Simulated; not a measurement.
# Band gap of Sr2TaGaO6 (I4/m) from density functionals to GW, part 2 of 2

Aim: the gap of Sr2TaGaO6 (I4/m) at several levels of theory on one structure, with the time that each takes.

Density functionals, hybrids and G0W0, plane waves, PAW. Known limits of the many-body steps: finite bands, screening cutoff and k mesh; no spin-orbit coupling in G0W0; d shells not analysed.

So far. Step 5 (HSE06 on the 4×4×4 mesh): Over mesh and listed points the gap is 5.645 eV, direct, at k = Γ. HSE06 against LDA: 5.645 − 3.980 = +1.665 eV. The runs also differ in mesh (6×6×6 and 4×4×4), so how much of this comes from the functional alone is not known. Step 6 (PBE0 on the 4×4×4 mesh): Over mesh and listed points the gap is 6.413 eV, direct, at k = Γ. PBE0 against HSE06: 6.413 − 5.645 = +0.768 eV, with the same mesh, files and cutoff, and both edges at the same k points.

In doubt: masses and optical values from hybrid runs of this build are listed as unsure (steps 8, 9), which bears on the screening that GW takes from such a start.

### Step 7. G0W0@r2SCAN, 4×4×4 mesh, 563 empty bands, screening to 160 eV, PAW set soft_1 files

G0W0 replaces the xc potential by a self-energy built once from the orbitals of the start. Levels are corrected in the window of bands that the input names, at points of the mesh.

This step: G0W0 on r2SCAN, plane waves, PAW; PAW set soft_1.

File input.yaml:

```yaml
crystal:
  lattice:
    - [-2.787695, 2.787695, 3.94745]
    - [2.787695, -2.787695, 3.94745]
    - [2.787695, 2.787695, -3.94745]
  atoms:
    - { symbol: Sr, position: [0.75, 0.25, 0.5] }
    - { symbol: Sr, position: [0.25, 0.75, 0.5] }
    - { symbol: Ta, position: [0.5, 0.5, 0.0] }
    - { symbol: Ga, position: [0.0, 0.0, 0.0] }
    - { symbol: O, position: [0.2499, 0.2499, 0.0] }
    - { symbol: O, position: [0.7501, 0.7501, 0.0] }
    - { symbol: O, position: [0.2327, 0.2671, 0.4998] }
    - { symbol: O, position: [0.2671, 0.7673, 0.0344] }
    - { symbol: O, position: [0.7673, 0.7329, 0.5002] }
    - { symbol: O, position: [0.7329, 0.2327, 0.9656] }
kpoints:
  mp_grid: { grid: [4, 4, 4] }
hamiltonian:
  xc: r2scan
  pseudopotentials: { kind: paw, paw: { folder: soft_1 } }
scf:
  occupations: { method: fixed }
gw:
  n_empty_bands: 563
  ecut_chi: 160.0
  qp_bands: [v3, c3]
  qp_kpoints: band_edges
  screening: { model: contour_deformation }
```

Started as:

```console
$ dft run input.yaml --threads 2 --pin off --max-ram 92160MiB --backend cuda --events-out ev --progress --plain --runs-dir out --devices 1 --max-vram 13GiB
```

Numbers of over 12 decimals in the logs are rounded to 6 here.

Output:

```text
GPUs: using 1 of 1 available (devices: 1).
[...]
GPU FFT provider: cuFFT
GPU libraries: cuBLAS 13.8.2, cuFFT 12.4.0, cuSOLVER 12.3.4
Crystal: 10 atoms, lattice volume = 122.706 Å³
Basis set: ecut = 500 eV, 3119 PW (Γ), exchange–correlation on 180×180×180 points (64 copies of the dense FFT grid, shifted against one another)
Bands: 51, of which v1, the nominal top of the filled ones, is band 41 counted from 1 (40 counted from 0)
[...]
1    40      9.1144   -25.8297     4.3409   -20.9406  0.7690     8.5627     8.5663  root
[...]
13    41      9.5658   -26.0656     4.3245   -21.2391  0.7694     9.0609     9.0637  root
    13    42     14.4073   -13.4338    -4.7362   -19.1319  0.8128    15.3779    15.3692  root
    13    43     15.3806   -15.4790    -4.7001   -21.3446  0.7923    16.5613    16.5461  root
    13    44     15.3806   -15.4790    -4.7001   -21.3446  0.7923    16.5613    16.5461  root
[key lines of the parts left out:]
SCF converged after 9 iterations
Free energy (F): -24272.170616 eV
Fermi energy:    9.653866 eV
```

The job ended after 97 s (1 × NVIDIA H100 80GB HBM3 (shared by 6 runs) with 2 threads of AMD EPYC 7R13 (Zen 3), shared host; peak memory 2.5 GiB).

This step gave:

| Item | Value |
| --- | --- |
| bands summed | 604 |
| RPA ε∞ on this mesh (eigenvalues) | 3.882, 3.882, 3.895 |
| plane waves in the screening matrix | 537 |
| G0W0 gap over the corrected points | 5.995 eV |
| k of the valence top | 0, 0, 0 |
| k of the conduction bottom | 0, 0, 0 |
| starting gap on the mesh | 4.569 eV |
| Z at the valence top | 0.7694 |
| Z at the conduction bottom | 0.8161 |
| least direct G0W0 gap over the corrected points | 5.995 eV |

Over all 14 irreducible mesh points the G0W0 gap is 5.995 eV, direct, at k = Γ. The r2SCAN gap of this run on the mesh is 4.569 eV. The two states that bound the G0W0 gap lie that far apart at the start, so the correction of the gap is 5.995 − 4.569 = +1.426 eV.

### Step 8. G0W0@HSE06, 4×4×4 mesh, 262 empty bands, screening to 96 eV, PAW set soft_1 files

This step: G0W0 on HSE06, plane waves, PAW; PAW set soft_1.

Changes to input.yaml since step 7:

```diff
@@ -19,3 +19,3 @@
 hamiltonian:
-  xc: r2scan
+  xc: hse06
   pseudopotentials: { kind: paw, paw: { folder: soft_1 } }
@@ -24,4 +24,4 @@
 gw:
-  n_empty_bands: 563
-  ecut_chi: 160.0
+  n_empty_bands: 262
+  ecut_chi: 96
   qp_bands: [v3, c3]
```

Output:

```text
GPUs: using 1 of 1 available (devices: 1).
[...]
GPU FFT provider: cuFFT
GPU libraries: cuBLAS 13.8.2, cuFFT 12.4.0, cuSOLVER 12.3.4
Crystal: 10 atoms, lattice volume = 122.706 Å³
Basis set: ecut = 420 eV, 2421 PW (Γ)
Bands: 51, of which v1, the nominal top of the filled ones, is band 41 counted from 1 (40 counted from 0)
Symmetry: 8 space group operations
[...]
k-points: 14 of 64
[...]
1    39      8.3329   -25.8192     4.3011   -21.6520  0.7940     8.4667     8.4669  root
     1    40      8.3456   -25.8513     4.3022   -21.6835  0.7940     8.4798     8.4800  root
[...]
13    41      8.8189   -26.0679     4.3062   -21.9375  0.7942     8.9944     8.9948  root
    13    42     14.7804   -12.9101    -4.3510   -18.0969  0.8341    15.6212    15.6162  root
    13    43     15.8407   -15.0299    -4.2551   -20.3207  0.8164    16.8854    16.8764  root
    13    44     15.8407   -15.0299    -4.2551   -20.3207  0.8164    16.8854    16.8764  root
[key lines of the parts left out:]
Free energy (F): -24227.406684 eV
Fermi energy:    8.908751 eV
```

It took 93 s on 1 × NVIDIA H100 80GB HBM3 (shared by 6 runs) with 2 threads; peak memory 2 GiB.

Numbers from this step:

```yaml
bands_summed: 303
rpa_eps_infinity_on_this_mesh_eigenvalues: 3.523, 3.523, 3.535
plane_waves_in_the_screening_matrix: 259
g0w0_gap_over_the_corrected_points: 6.300 eV
k_of_the_valence_top: 0, 0, 0
k_of_the_conduction_bottom: 0, 0, 0
starting_gap_on_the_mesh: 5.645 eV
z_at_the_valence_top: 0.7942
z_at_the_conduction_bottom: 0.8374
least_direct_g0w0_gap_over_the_corrected_points: 6.300 eV
```

Over all 14 irreducible mesh points the G0W0 gap is 6.300 eV, direct, at k = Γ. The HSE06 gap of this run on the mesh is 5.645 eV. The two states that bound the G0W0 gap lie that far apart at the start, so the correction of the gap is 6.300 − 5.645 = +0.655 eV. G0W0@HSE06 against G0W0@r2SCAN with 303 bands (a further run, in the table below): 6.300 − 5.944 = +0.356 eV. The runs also differ in plane-wave cutoff (500 eV and 420 eV), so how much of this comes from the start alone is not known.

### Step 9. G0W0@PBE0, 4×4×4 mesh, 262 empty bands, screening to 96 eV, PAW set soft_1 files

This step: G0W0 on PBE0, plane waves, PAW; PAW set soft_1.

Changes to input.yaml since step 8:

```diff
@@ -19,3 +19,3 @@
 hamiltonian:
-  xc: hse06
+  xc: pbe0
   pseudopotentials: { kind: paw, paw: { folder: soft_1 } }
```

Output:

```text
GPUs: using 1 of 1 available (devices: 1).
[...]
GPU FFT provider: cuFFT
GPU libraries: cuBLAS 13.8.2, cuFFT 12.4.0, cuSOLVER 12.3.4
Crystal: 10 atoms, lattice volume = 122.706 Å³
Basis set: ecut = 420 eV, 2421 PW (Γ)
Bands: 51, of which v1, the nominal top of the filled ones, is band 41 counted from 1 (40 counted from 0)
Symmetry: 8 space group operations
[...]
k-points: 14 of 64
[...]
1    39      7.9353   -25.8333     4.1705   -22.0697  0.8046     8.3411     8.3423  root
     1    40      7.9482   -25.8639     4.1716   -22.0994  0.8046     8.3541     8.3554  root
[...]
13    41      8.4200   -26.0733     4.1783   -22.3481  0.8045     8.8717     8.8731  root
    13    42     15.1559   -12.8825    -4.2340   -17.6744  0.8431    15.7158    15.7139  root
    13    43     16.2335   -15.0133    -4.1271   -19.8953  0.8267    16.9925    16.9885  root
    13    44     16.2335   -15.0133    -4.1271   -19.8953  0.8267    16.9925    16.9885  root
[key lines of the parts left out:]
Free energy (F): -24225.242725 eV
Fermi energy:    8.514605 eV
```

It took 72 s on 1 × NVIDIA H100 80GB HBM3 (shared by 6 runs) with 2 threads; peak memory 2 GiB.

This step gave:

```yaml
bands_summed: 303
rpa_eps_infinity_on_this_mesh_eigenvalues: 3.360, 3.360, 3.370
plane_waves_in_the_screening_matrix: 259
g0w0_gap_over_the_corrected_points: 6.514 eV
k_of_the_valence_top: 0, 0, 0
k_of_the_conduction_bottom: 0, 0, 0
starting_gap_on_the_mesh: 6.413 eV
z_at_the_valence_top: 0.8045
z_at_the_conduction_bottom: 0.8462
least_direct_g0w0_gap_over_the_corrected_points: 6.514 eV
```

Over all 14 irreducible mesh points the G0W0 gap is 6.514 eV, direct, at k = Γ. The PBE0 gap of this run on the mesh is 6.413 eV. The two states that bound the G0W0 gap lie that far apart at the start, so the correction of the gap is 6.514 − 6.413 = +0.101 eV. G0W0@PBE0 against G0W0@HSE06 with 303 bands: 6.514 − 6.300 = +0.214 eV, with the same mesh, files and cutoffs, and both edges at the same k points.

### Step 10. All levels together

Each gap is the least one over the points named; times are wall times on shared hosts, not benchmarks. A G0W0 time includes the run's own self-consistent start. Runs with listed points see these and the mesh alone, so an edge that moves elsewhere is missed. Rows marked * are further runs, not shown as steps, whose inputs differ from the G0W0 step on the same start in the columns given; solver thresholds can differ too.

| level | mesh | files, cutoff | bands summed, screening | points | gap (eV) | valence top | conduction bottom | least direct gap (eV) | time |
| --- | --- | --- | --- | --- | --- | --- | --- | --- | --- |
| LDA | 6×6×6 | soft_1 PAW, 420 eV | - | mesh and listed points | 3.980 | Γ | Γ | 3.980 | 16 s |
| r2SCAN | 6×6×6 | soft_1 PAW, 500 eV | - | mesh and path | 4.569 | Γ | Γ | 4.569 | 20 s |
| r2SCAN+SOC | 6×6×6 | soft_1 PAW, 500 eV | - | mesh and listed points | 4.458 | Γ | Γ | 4.458 | 15 s |
| HSE06 | 4×4×4 | soft_1 PAW, 420 eV | - | mesh and listed points | 5.645 | Γ | Γ | 5.645 | 38 s |
| PBE0 | 4×4×4 | soft_1 PAW, 420 eV | - | mesh and listed points | 6.413 | Γ | Γ | 6.413 | 43 s |
| G0W0@r2SCAN* | 4×4×4 | soft_1 PAW, 500 eV | 133, 48 eV | all 14 irreducible mesh points | 6.104 | Γ | Γ | 6.104 | 26 s |
| G0W0@r2SCAN* | 4×4×4 | soft_1 PAW, 500 eV | 303, 96 eV | all 14 irreducible mesh points | 5.944 | Γ | Γ | 5.944 | 27 s |
| G0W0@r2SCAN | 4×4×4 | soft_1 PAW, 500 eV | 604, 160 eV | all 14 irreducible mesh points | 5.995 | Γ | Γ | 5.995 | 97 s |
| G0W0@r2SCAN* | 2×2×2 | soft_1 PAW, 500 eV | 303, 96 eV | all 4 irreducible mesh points | 5.870 | Γ | Γ | 5.870 | 13 s |
| G0W0@HSE06 | 4×4×4 | soft_1 PAW, 420 eV | 303, 96 eV | all 14 irreducible mesh points | 6.300 | Γ | Γ | 6.300 | 93 s |
| G0W0@PBE0 | 4×4×4 | soft_1 PAW, 420 eV | 303, 96 eV | all 14 irreducible mesh points | 6.514 | Γ | Γ | 6.514 | 72 s |

### Step 11. Outcome

| Quantity | Value |
| --- | --- |
| LDA, over mesh and listed points | 3.980 eV |
| r2SCAN, over mesh and path | 4.569 eV |
| r2SCAN+SOC, over mesh and listed points | 4.458 eV |
| HSE06, over mesh and listed points | 5.645 eV |
| PBE0, over mesh and listed points | 6.413 eV |
| G0W0@r2SCAN (604 bands, 4×4×4), over all 14 irreducible mesh points | 5.995 eV |
| G0W0@HSE06, over all 14 irreducible mesh points | 6.300 eV |
| G0W0@PBE0, over all 14 irreducible mesh points | 6.514 eV |
| known limits | finite bands, screening cutoff and k mesh; no spin-orbit coupling in G0W0; d shells not analysed |

**Reading.** The rows run from 3.980 eV (LDA) to 6.514 eV (G0W0@PBE0). They differ in mesh, plane-wave cutoff, bands and screening cutoff of G0W0 and the points over which the gap was sought as well as in level, so only pairs that share these are like for like. r2SCAN+SOC against r2SCAN: 4.458 − 4.569 = −0.111 eV, with the same mesh, set of files (read in its fully relativistic form for the spin-orbit run) and cutoff, and both edges at the same k points. The spin-orbit run sees mesh and listed points alone, so its gap is an upper bound: the coupling can move an edge off these points, and the change over the zone, its sign included where it is small, is not known. PBE0 against HSE06: 6.413 − 5.645 = +0.768 eV, with the same mesh, files and cutoff, and both edges at the same k points. G0W0@PBE0 against G0W0@HSE06 with 303 bands: 6.514 − 6.300 = +0.214 eV, with the same mesh, files and cutoffs, and both edges at the same k points. G0W0@r2SCAN (604 bands, 4×4×4) moves the gap of its own start on the mesh by 5.995 − 4.569 = +1.426 eV, between the same two levels. Both edges that r2SCAN shows over mesh and path lie at k points where levels were corrected. Levels at other points were not corrected, so a lower G0W0 gap elsewhere in the zone is not ruled out. G0W0@HSE06 moves the gap of its own start on the mesh by 6.300 − 5.645 = +0.655 eV, between the same two levels. Both edges that HSE06 shows over mesh and listed points lie at k points where levels were corrected. Levels at other points were not corrected, so a lower G0W0 gap elsewhere in the zone is not ruled out. G0W0@PBE0 moves the gap of its own start on the mesh by 6.514 − 6.413 = +0.101 eV, between the same two levels. Both edges that PBE0 shows over mesh and listed points lie at k points where levels were corrected. Levels at other points were not corrected, so a lower G0W0 gap elsewhere in the zone is not ruled out. What spin-orbit coupling does to the G0W0 levels was not computed, so no sum with the G0W0 gap is formed. For G0W0@r2SCAN: from 133 bands and 48 eV to 604 bands and 160 eV the gap moves by 5.995 − 6.104 = −0.109 eV (rung by rung 6.104, 5.944, 5.995 eV); bands and screening cutoff rise together, so their parts are not told apart. The gap turns back along the series (6.104, 5.944, 5.995 eV), so no line is drawn and the limit is not known. The other G0W0 rows are shown at one basis each (303 bands), so their distance from the limit is not known here. With the 2×2×2 mesh in place of the 4×4×4 mesh and all else as in the G0W0@r2SCAN row with 303 bands, the gap differs by 5.870 − 5.944 = −0.074 eV, and that of the start by 4.526 − 4.569 = −0.043 eV. The G0W0 runs are scalar-relativistic. One-shot GW is known to converge slowly in bands for compounds with shallow d shells. The cell holds Ga; the filling of the d shell and its place against the gap were not analysed here. G0W0@r2SCAN runs of this series with other atomic data on the same mesh, not shown as steps, give 5.930 eV (hard PAW, 1300 eV, 314 bands, screening to 96 eV; the table's row with the same empty bands and screening cutoff has 5.944 eV); where bands and cutoffs differ too, the part of the files is not isolated.

[Paths, hosts, dates, memory and timing lines, banners, echoed tables and standing remarks are left out of the program output.]

[Logs are printed without paths, hosts, clocks, repeated set-up lines and the standing remarks that a program may print on its own settings, such as how far it seeks lower states.]

[Runs of the session that timed out or met a known fault of the program may be left out.]

[Cells called generated may have been cut or substituted from an entry of the Crystallography Open Database or the Materials Project.]

[Hosts, paths, dates, database ids (printed as entryN), source tags and the programs' standing remarks are cut or masked in the printed files.]

[Where an RPA ε∞ is given, it is that of the G0W0 mesh and is not shown converged in it. Names of k-points follow the symmetry that the program found, which can be lower than the space group named. Band edges on a path are those of the sampled points; other points can move an edge, and change direct to indirect where valleys lie close.]

[Hybrid gaps are those of their k-mesh and are not shown converged in it.]
